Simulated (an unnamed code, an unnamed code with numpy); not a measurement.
**Band extrema and thermoelectric coefficients of Si**

Wanted: the gap, valleys, effective masses and constant-relaxation-time transport of Si.

Calculated with the unnamed code; DFT PBE, scalar-relativistic, plane waves, PAW.

The experiments to compare with:

For Si, diamond cubic (unstructured n-type silicon wafer, reference for black silicon, 300 K), “Enhanced near-infrared absorber: two-step fabricated structured black silicon and its device application” (2018, pmc:6179974) gives, by absorptance spectroscopy with Tauc analysis: band gap (indirect optical gap from Tauc plot of Kubelka-Munk function) 1.12 eV [Extrapolated Tauc tangent of Kubelka-Munk function at room temperature; phonon-assisted …].

Report form: the programs' logs are mostly left out.

The database entry behind the starting cell differs from later determinations by our own check (about 0.1 % short), so it need not match the best structure at ambient conditions.

### 1. The starting structure

Symmetry: Fd-3m, No. 227, cubic system. The conventional cell has a = 5.427 Å, b = 5.427 Å, c = 5.427 Å, α = 90.00°, β = 90.00°, γ = 90.00°. Nearest to Si lie 4 Si at 2.35 Å.

Coordinates:

```cif
data_structure
_symmetry_space_group_name_H-M 'Fd-3m:1'
_symmetry_Int_Tables_number 227
_cell_length_a 5.4271
_cell_length_b 5.4271
_cell_length_c 5.4271
_cell_angle_alpha 90.000
_cell_angle_beta 90.000
_cell_angle_gamma 90.000
_cell_volume 159.85
loop_
_atom_site_label
_atom_site_type_symbol
_atom_site_symmetry_multiplicity
_atom_site_Wyckoff_symbol
_atom_site_fract_x
_atom_site_fract_y
_atom_site_fract_z
_atom_site_occupancy
Si1 Si 8 b 0.25000 0.75000 0.25000 1
```

### 2. A first look on a coarse mesh

A coarse mesh with broad smearing shows cheaply whether there is a gap and how far the cell is from rest. The later settings follow from it.

File input.yaml:

```yaml
crystal:
  lattice:
    - [0.0, 2.71356, 2.71356]
    - [2.71356, 0.0, 2.71356]
    - [2.71356, 2.71356, 0.0]
  atoms:
    - { symbol: Si, position: [0.25, 0.25, 0.25] }
    - { symbol: Si, position: [0.0, 0.0, 0.0] }
kpoints:
  mp_grid: { grid: [6, 6, 6] }
hamiltonian:
  xc: pbe
scf:
  occupations: { method: gaussian, width: 0.05 }
output:
  forces: true
  stress: true
  eigenvalues: true
```

Run with:

```console
$ dft run input.yaml --threads 8 --pin off --max-ram 16384MiB --backend cpu --events-out ev --progress --plain --runs-dir out
```

It took 0.44 s on 8 threads of Intel Xeon at 2.70GHz, shared host; peak memory 0.3 GiB; 1.2 s of CPU time.

This step gave:

- free energy: -1271.5898 eV
- pressure: 2.293 GPa
- energy per atom: -635.7949 eV
- volume per atom: 19.98 Å³
- VBM k: 0, 0, 0
- CBM k: 0, -0.5, -0.5
- gap on the ground-state mesh: 0.7016 eV
- direct gap on the ground-state mesh: 2.558 eV

The cell starts compressed (2.3 GPa), and the mesh shows a gap of 0.70 eV.

### 3. Run at the given cell

The cell keeps its given size, so that the results do not carry the functional's error in volume. Symmetry or small forces leave the ions in place.

input.yaml, the sections that differ from step 2:

```yaml
kpoints:
  mp_grid: { grid: [10, 10, 10] }
scf:
  occupations: { method: gaussian, width: 0.02 }
output:
  forces: true
  stress: true
  eigenvalues: true
  populations: true
# crystal, hamiltonian: as in step 2
```

Run time: 0.58 s. Hardware: 8 threads; peak memory 0.34 GiB.

Numbers from this step:

```yaml
free_energy: -1271.6131 eV
pressure: 2.218 GPa
energy_per_atom: -635.8066 eV
cbm_k: 0, 0.4, 0.4
gap_on_the_ground_state_mesh: 0.5759 eV
direct_gap_on_the_ground_state_mesh: 2.562 eV
```

For the gap on the ground-state mesh, step 2 gave 0.702 eV; this run, with k-mesh 10×10×10 and smearing width 0.02 eV, gives 0.576 eV.

### 4. Band mesh and path

Transport needs the bands over the whole zone. They are solved at fixed density on 16×16×16 points, with empty bands.

input.yaml, the sections that differ from step 3:

```yaml
kpoints:
  mp_grid: { grid: [10, 10, 10] }
  band_path:
    path:
      - [[0.0, 0.0, 0.0], [0.5, 0.0, 0.5], [0.625, 0.25, 0.625]]
      - [[0.375, 0.375, 0.75], [0.0, 0.0, 0.0], [0.5, 0.5, 0.5], [0.5, 0.25, 0.75], [0.5, 0.0, 0.5]]
    npoints: 8
scf:
  occupations: { method: gaussian, width: 0.01 }
  n_extra_bands: 8
output:
  eigenvalues: true
  boltztrap: { nscf_kmesh: [16, 16, 16] }
checkpoint:
  read: start.run
  write: ck
  compress: false
  write_wavefunctions: false
  write_every: 100000
# crystal, hamiltonian: as in step 3
```

Run time: 0.99 s. Hardware: 8 threads; peak memory 0.33 GiB.

This step gave:

```
free energy : -1271.6132 eV
```

Electronic bands along the path, in eV, zero at the Fermi level of the run; v1 is the highest filled band, c1 the lowest empty one:

```tsv
point	v3	v2	v1	c1	c2	c3	c4
Γ	-0.29	-0.29	-0.29	2.27	2.27	2.27	3.10
halfway	-3.81	-2.18	-2.18	0.84	2.84	5.47	5.47
X	-8.11	-3.14	-3.14	0.42	0.42	9.84	9.84
halfway	-7.96	-3.82	-3.04	0.54	1.56	8.77	9.17
U	-7.52	-4.60	-2.72	0.91	3.84	7.18	7.73
jump to K	-7.52	-4.60	-2.72	0.91	3.84	7.18	7.73
halfway	-4.49	-3.08	-1.02	2.68	3.53	3.84	5.42
Γ	-0.29	-0.29	-0.29	2.27	2.27	2.27	3.10
halfway	-4.22	-1.05	-1.05	1.75	3.22	3.22	6.65
L	-7.27	-1.49	-1.49	1.25	3.05	3.05	7.44
halfway	-7.08	-3.74	-2.45	2.78	2.84	5.63	6.83
W	-7.95	-4.15	-4.15	3.98	3.98	4.72	4.72
halfway	-8.03	-3.71	-3.71	1.68	1.68	7.56	7.56
X	-8.11	-3.14	-3.14	0.42	0.42	9.84	9.84
```

On this path the gap is indirect, 0.57 eV, with the valence top at Γ and the conduction bottom between Γ and X. The least direct gap is 2.56 eV.

### 5. Locating the extrema

An extremum need not lie on a mesh point. Small steps around each candidate give slope and curvature, and a Newton step moves towards the true extremum.

input.yaml, the sections that differ from step 4:

```yaml
kpoints:
  mp_grid: { grid: [10, 10, 10] }
output:
  eigenvalues: true
  eigenstates:
    kpoints:
      - [0.0, 0.4375, 0.4375]
      - [0.0, 0.464563294, 0.464563294]
      - [0.027063294, 0.4375, 0.464563294]
      - [0.027063294, 0.464563294, 0.4375]
      - [0.019136639, 0.456636639, 0.475773277]
      - [-0.019136639, 0.456636639, 0.4375]
      - [0.019136639, 0.475773277, 0.456636639]
      - [-0.019136639, 0.4375, 0.456636639]
      - [0.038273277, 0.456636639, 0.456636639]
      - [0.0, 0.418363361, 0.456636639]
      - [0.0, 0.410436706, 0.410436706]
      - [-0.027063294, 0.4375, 0.410436706]
      - [-0.027063294, 0.410436706, 0.4375]
      - [-0.019136639, 0.418363361, 0.399226723]
      - [0.019136639, 0.418363361, 0.4375]
      - [-0.019136639, 0.399226723, 0.418363361]
      - [0.019136639, 0.4375, 0.418363361]
      - [-0.038273277, 0.418363361, 0.418363361]
      - [0.0, 0.456636639, 0.418363361]
# crystal, hamiltonian, scf, checkpoint: as in step 4
```

Wall time 0.62 s (8 threads); peak memory 0.32 GiB.

### 6. Locating the extrema

input.yaml, the sections that differ from step 5:

```yaml
output:
  eigenvalues: true
  eigenstates:
    kpoints:
      - [0.0, 0.423334233, 0.423334233]
      - [0.0, 0.432355331, 0.432355331]
      - [0.009021098, 0.423334233, 0.432355331]
      - [0.009021098, 0.432355331, 0.423334233]
      - [0.00637888, 0.429713112, 0.436091992]
      - [-0.00637888, 0.429713112, 0.423334233]
      - [0.00637888, 0.436091992, 0.429713112]
      - [-0.00637888, 0.423334233, 0.429713112]
      - [0.012757759, 0.429713112, 0.429713112]
      - [0.0, 0.416955353, 0.429713112]
      - [0.0, 0.414313135, 0.414313135]
      - [-0.009021098, 0.423334233, 0.414313135]
      - [-0.009021098, 0.414313135, 0.423334233]
      - [-0.00637888, 0.416955353, 0.410576474]
      - [0.00637888, 0.416955353, 0.423334233]
      - [-0.00637888, 0.410576474, 0.416955353]
      - [0.00637888, 0.423334233, 0.416955353]
      - [-0.012757759, 0.416955353, 0.416955353]
      - [0.0, 0.429713112, 0.416955353]
# crystal, kpoints, hamiltonian, scf, checkpoint: as in step 5
```

Wall time 0.66 s (8 threads); peak memory 0.33 GiB.

### 7. Effective masses

The curvature is taken from levels at small steps around each extremum, in 13 directions and at two step lengths.

input.yaml, the sections that differ from step 6:

```yaml
output:
  eigenvalues: true
  eigenstates:
    kpoints:
      - [0.0, 0.421057535, 0.421057535]
      - [0.0, 0.424512547, 0.424512547]
      - [0.003455012, 0.421057535, 0.424512547]
      - [0.003455012, 0.424512547, 0.421057535]
      - [0.002443062, 0.423500597, 0.42594366]
      - [-0.002443062, 0.423500597, 0.421057535]
      - [0.002443062, 0.42594366, 0.423500597]
      - [-0.002443062, 0.421057535, 0.423500597]
      [... 151 more points cut here ...]
# crystal, kpoints, hamiltonian, scf, checkpoint: as in step 6
```

The job ended after 0.8 s (8 threads; peak memory 0.33 GiB; 3.7 s of CPU time).

This step gave:

| Item | Value |
| --- | --- |
| gap | 0.5666 eV |
| least direct gap at the extrema | 2.562 eV |

Principal masses from central differences at 0.008 and 0.03 1/Å; none where several bands meet, where no mass tensor could be fitted or where the gap at the point is too small for a parabola. Band extrema:

```tsv
band	point	k1	k2	k3	valleys in the zone	degeneracy	E - E_VBM (eV)	direct gap there (eV)	m1 (m_e)	m2 (m_e)	m3 (m_e)	DOS mass of one valley (m_e)	conductivity mass (m_e)	non-parabolicity (1/eV)
conduction	Γ-X 0.84	0	0.4211	0.4211	6	1	0.5666	3.325	0.193	0.193	0.956	0.329	0.263	-
conduction	L	0	0	-0.5	4	1	1.543	2.743	0.128	0.128	1.85	0.312	0.186	-
valence	Γ	0	0	0	1	3	0	2.562	-	-	-	-	-	-
```

Cartesian directions of the cell. Directional masses, by row:

```tsv
band	point	branch from the edge	offset from the edge (eV)	m along 100 (m_e)	m along 010 (m_e)	m along 001 (m_e)	m along 110 (m_e)	m along 101 (m_e)	m along 011 (m_e)	m along 111 (m_e)
conduction	Γ-X 0.84	1	0	0.957	0.193	0.193	0.321	0.321	0.193	0.263
conduction	L	1	0	0.186	0.186	0.186	0.338	0.128	0.128	0.143
valence	Γ	1	0	0.265	0.265	0.265	2.68	2.68	2.68	0.665
valence	Γ	2	0	0.265	0.265	0.265	0.265	0.265	0.265	0.665
valence	Γ	3	0	0.168	0.168	0.168	0.107	0.107	0.107	0.0954
```

The band alignment (eV, zero at the valence-band maximum):

```tsv
	energy (eV)
conduction Γ-X 0.84	0.57
conduction L	1.54
valence Γ	0.00
valence Γ	0.00
valence Γ	0.00
```

The refined gap is 0.567 eV, 9 meV under the value on the ground-state mesh, which misses an extremum. The valence top is threefold here, which spin–orbit coupling would split.

### 8. Transport from the interpolated bands

Boltzmann transport with one relaxation time: doping only moves the chemical potential, and τ drops out of the Seebeck and Hall coefficients.

This step: DFT PBE, scalar-relativistic, plane waves, PAW (unnamed code with numpy post-processing).

Numbers from this step:

```yaml
hole_density_of_states_mass_at_300_k: 0.933 m_e, all valleys
electron_density_of_states_mass_at_300_k: 1.1 m_e, all valleys; rough where light
gap_used: 0.5666 eV
```

Rigid bands, constant relaxation time; rows that the mesh does not resolve are left out; x, y and z agree. Transport, by row, the first 40 of 48 rows:

```tsv
T (K)	doping (cm^-3, + holes)	mu - E_VBM (eV)	S x (uV/K)	sigma/tau x (1/(Ω m s))	kappa_e/tau x (W/(m K s))	S² sigma/tau x (W/(m K² s))	R_H, B along z (cm³/C)	Lorenz number (1e-8 V²/K²)	conductivity mass (m_e)	minority/majority carriers	mean S with tau ~ 1/DOS (uV/K)
300	-1.00e21	0.8295	-50.2	7.79e19	5.54e14	1.96e11	-0.00334	2.37	0.362	2.60e-16	-31.4
300	-3.00e20	0.7007	-80.3	2.56e19	1.83e14	1.65e11	-0.0156	2.38	0.331	1.30e-13	-33.5
300	-1.00e20	0.6281	-129.6	9.49e18	6.12e13	1.59e11	-0.0523	2.15	0.297	6.30e-12	-78.3
300	-3.00e19	0.577	-212.5	3.00e18	1.77e13	1.36e11	-0.179	1.97	0.282	1.50e-10	-159.5
300	-1.00e19	0.5423	-300.6	1.02e18	5.80e12	9.19e10	-0.541	1.9	0.277	1.80e-9	-246.8
300	-3.00e18	0.509	-402	3.07e17	1.73e12	4.96e10	-1.81	1.87	0.275	2.10e-8	-347.9
300	-1.00e18	0.4799	-496	1.02e17	5.74e11	2.52e10	-5.42	1.87	0.275	2.00e-7	-441.8
300	-1.00e17	0.4201	-694.1	1.03e16	5.76e10	4.94e9	-54.2	1.87	0.275	2.00e-5	-639.8
300	1.00e17	0.1401	717.6	8.53e15	6.01e10	4.39e9	65.9	2.35	0.33	2.00e-5	626.9
300	1.00e18	0.0802	519.7	8.55e16	5.98e11	2.31e10	6.58	2.33	0.33	2.00e-7	428.9
300	3.00e18	0.051	426.1	2.58e17	1.80e12	4.68e10	2.18	2.32	0.328	2.10e-8	335
300	1.00e19	0.0172	325.9	8.72e17	6.01e12	9.26e10	0.645	2.3	0.323	1.70e-9	234.4
300	3.00e19	-0.0181	240.8	2.69e18	1.79e13	1.56e11	0.208	2.22	0.314	1.50e-10	151.2
300	1.00e20	-0.0666	157.9	9.30e18	5.57e13	2.32e11	0.058	2	0.303	6.70e-12	95.1
300	3.00e20	-0.1319	84.3	2.75e19	1.66e14	1.95e11	0.0175	2.01	0.307	1.80e-13	68.9
300	1.00e21	-0.287	33.8	7.93e19	5.70e14	9.06e10	0.00467	2.4	0.355	1.30e-16	15.3
600	-1.00e21	0.8195	-92.3	7.80e19	1.05e15	6.65e11	-0.00344	2.25	0.361	1.00e-8	-57.8
600	-3.00e20	0.6776	-151	2.49e19	3.37e14	5.68e11	-0.0143	2.25	0.339	5.40e-7	-87.2
600	-1.00e20	0.5906	-222	8.77e18	1.14e14	4.32e11	-0.0475	2.17	0.321	8.70e-6	-151.9
600	-3.00e19	0.5162	-315.5	2.70e18	3.46e13	2.69e11	-0.164	2.13	0.313	1.20e-4	-244.3
600	-1.00e19	0.4557	-405.6	9.11e17	1.27e13	1.50e11	-0.494	2.31	0.31	0.0012	-334.4
600	-3.00e18	0.3928	-491	2.81e17	7.65e12	6.77e10	-1.57	4.54	0.305	0.013	-421.9
600	-1.00e18	0.3403	-471.3	1.11e17	1.19e13	2.47e10	-3.33	17.9	-	0.099	-416.5
600	-1.00e17	0.2879	-88.7	6.40e16	1.91e13	5.03e8	-0.759	49.9	-	0.75	-90.8
600	1.00e17	0.2732	84.8	6.38e16	1.92e13	4.59e8	1.37	50.2	-	0.75	62.4
600	1.00e18	0.2207	478.1	1.09e17	1.19e13	2.49e10	3.81	18.2	-	0.099	416.1
600	3.00e18	0.1683	502.2	2.75e17	7.13e12	6.93e10	1.79	4.33	0.312	0.013	433.7
600	1.00e19	0.1054	417	8.95e17	1.06e13	1.56e11	0.561	1.98	0.315	0.0012	349.1
600	3.00e19	0.0451	325.4	2.68e18	2.83e13	2.84e11	0.186	1.76	0.315	1.20e-4	261.6
600	1.00e20	-0.0286	226	8.95e18	9.32e13	4.57e11	0.0543	1.74	0.315	8.90e-6	175
600	3.00e20	-0.1157	139.8	2.63e19	2.90e14	5.13e11	0.0172	1.84	0.322	5.50e-7	108.1
600	1.00e21	-0.2786	67.6	7.82e19	1.05e15	3.57e11	0.00474	2.24	0.361	7.10e-9	37.8
900	-1.00e21	0.8022	-127.5	7.79e19	1.50e15	1.27e12	-0.00348	2.15	0.362	5.30e-6	-84
900	-3.00e20	0.6415	-203.1	2.44e19	4.72e14	1.00e12	-0.0134	2.15	0.347	1.40e-4	-135.9
900	-1.00e20	0.5336	-282.9	8.38e18	1.75e14	6.70e11	-0.0427	2.33	0.337	0.0017	-208.5
900	-3.00e19	0.433	-359.8	2.64e18	1.05e14	3.42e11	-0.135	4.42	0.326	0.02	-284.8
900	-1.00e19	0.3557	-326.3	1.13e18	1.53e14	1.21e11	-0.24	15	-	0.14	-262.7
900	-3.00e18	0.3056	-147.3	7.97e17	2.03e14	1.73e10	-0.116	28.3	-	0.51	-110.8
900	-1.00e18	0.2884	-52.9	7.61e17	2.11e14	2.12e9	-0.00689	30.9	-	0.8	-30.4
900	-1.00e17	0.2804	-6.8	7.56e17	2.12e14	35400000	0.049	31.2	-	0.98	8.7
```

Mean of the diagonal. The Seebeck coefficient by p-type doping:

```tsv
p-type doping (cm^-3)	300 K (μV/K)	600 K (μV/K)	900 K (μV/K)
1.0e17	718	84.8	3.5
1.0e18	520	478	49.4
3.0e18	426	502	143
1.0e19	326	417	319
3.0e19	241	325	349
1.0e20	158	226	268
3.0e20	84.3	140	181
1.0e21	33.8	67.6	100
```

Density of states against energy, zero at the valence-band maximum; read off at these points:

energy (eV), density of states (states/eV/cell) and a bar:
```
    -1.50       1.13 ###########################
    -1.48       1.27 ##############################
    -1.44       1.25 #############################
    -1.40       1.23 #############################
    -1.30       1.24 #############################
    -1.20       1.17 ############################
    -1.10       0.89 #####################
    -1.00       0.71 #################
    -0.90       0.59 ##############
    -0.80       0.48 ###########
    -0.70       0.39 #########
    -0.60       0.39 #########
    -0.50       0.36 ########
    -0.40       0.30 #######
    -0.30       0.24 ######
    -0.20       0.17 ####
    -0.10       0.17 ####
     0.00       0.01 
     0.10       0.00 
     0.20       0.00 
     0.30       0.00 
     0.40       0.00 
     0.50       0.00 
     0.60       0.05 #
     0.70       0.15 ####
     0.80       0.28 #######
     0.90       0.35 ########
     1.00       0.36 #########
     1.10       0.44 ##########
     1.20       0.42 ##########
     1.30       0.52 ############
     1.40       0.50 ############
     1.50       0.61 ##############
     1.60       0.72 #################
     1.70       0.88 #####################
     1.80       0.98 #######################
     1.90       1.07 #########################
     2.00       1.19 ############################
```

The hot, lightly doped rows show conduction by both carriers. Its onset is set by the gap, which a semilocal level does not get right.

Settings: bands on 16×16×16 points, 940 star functions (5 a point), sums on 99×99×99; no shift of the gap.

The thermal density-of-states mass of electrons, 1.1 mₑ, agrees with 1.1 mₑ from the curvature and the valley count.

### 9. Outcome

- gap: 0.567 eV, indirect
- valence-band maximum: Γ
- conduction-band minimum: Γ–X at 0.84
- electron masses (mₑ): 0.193, 0.193, 0.956
- electron valleys: 6
- hole masses along [100], from the top branch down (mₑ): 0.265, 0.265, 0.168
- hole masses along [111], from the top branch down (mₑ): 0.665, 0.665, 0.0954
- Seebeck coefficient at 300 K, n-type 1e19 cm⁻³ (x, y, z): -301, -301, -301 µV/K
- Seebeck coefficient at 300 K, p-type 1e19 cm⁻³ (x, y, z): 326, 326, 326 µV/K

**Reading.** Si has an indirect gap of 0.57 eV at this level, from Γ to Γ–X at 0.84, with conductivity masses of 0.26 mₑ (from the curvature) for electrons and 0.33 mₑ (thermal average) for holes. The conduction valley is strongly anisotropic: its heaviest mass is 5.0 times its lightest. The valence top is 3-fold degenerate, so holes have several branches whose masses depend on direction. At 1e20 cm⁻³ and 300 K the power factor over τ is larger for holes, by a factor of 1.5; equal relaxation times are assumed, which favours heavy bands. At low doping and high temperature, carriers excited across this gap cut the Seebeck coefficient and raise the Lorenz number. Between 1e17 and 1e18 cm⁻³ the Seebeck coefficient of holes falls by 198 µV/K, the (k/e) ln 10 = 198 µV/K a decade of a non-degenerate gas. At 300 K and 1e18 cm⁻³ the holes give a Lorenz number of 2.33e-8 V²/K², against 1.86e-8 for one parabolic band: non-parabolic or further bands raise it, and so does an edge that the interpolation resolves poorly, so the value is rough. Semilocal functionals usually give gaps that are too small, and light masses that are too light along with them. The cell is held at the given size, where this functional leaves a pressure of 2.2 GPa; gaps, masses and elastic constants belong to that cell. Without spin–orbit coupling the valence top is threefold; the coupling would split off one band and change the heavy-hole masses.

Computed beside measured:

| quantity | measured | PBE |
| --- | --- | --- |
| band gap (least gap) (eV) | 1.12 | 0.57 (-0.55 eV) |

Measured values from pmc:6179974 (2018).

Verdict: The band gap is off by -0.55 eV: a clear miss. Local and semilocal functionals usually give gaps below the measured ones. An optical gap can lie under the band gap by the exciton's binding. Zero-point and thermal motion shift the measured gap.

[Launcher and loader lines and one remark on files are left out of these logs.]

[Logs are printed without paths, hosts, clocks, repeated set-up lines and the standing remarks that a program may print on its own settings, such as how far it seeks lower states.]

[Hosts, paths, dates, database ids (printed as entryN), source tags and the programs' standing remarks are cut or masked in the printed files.]
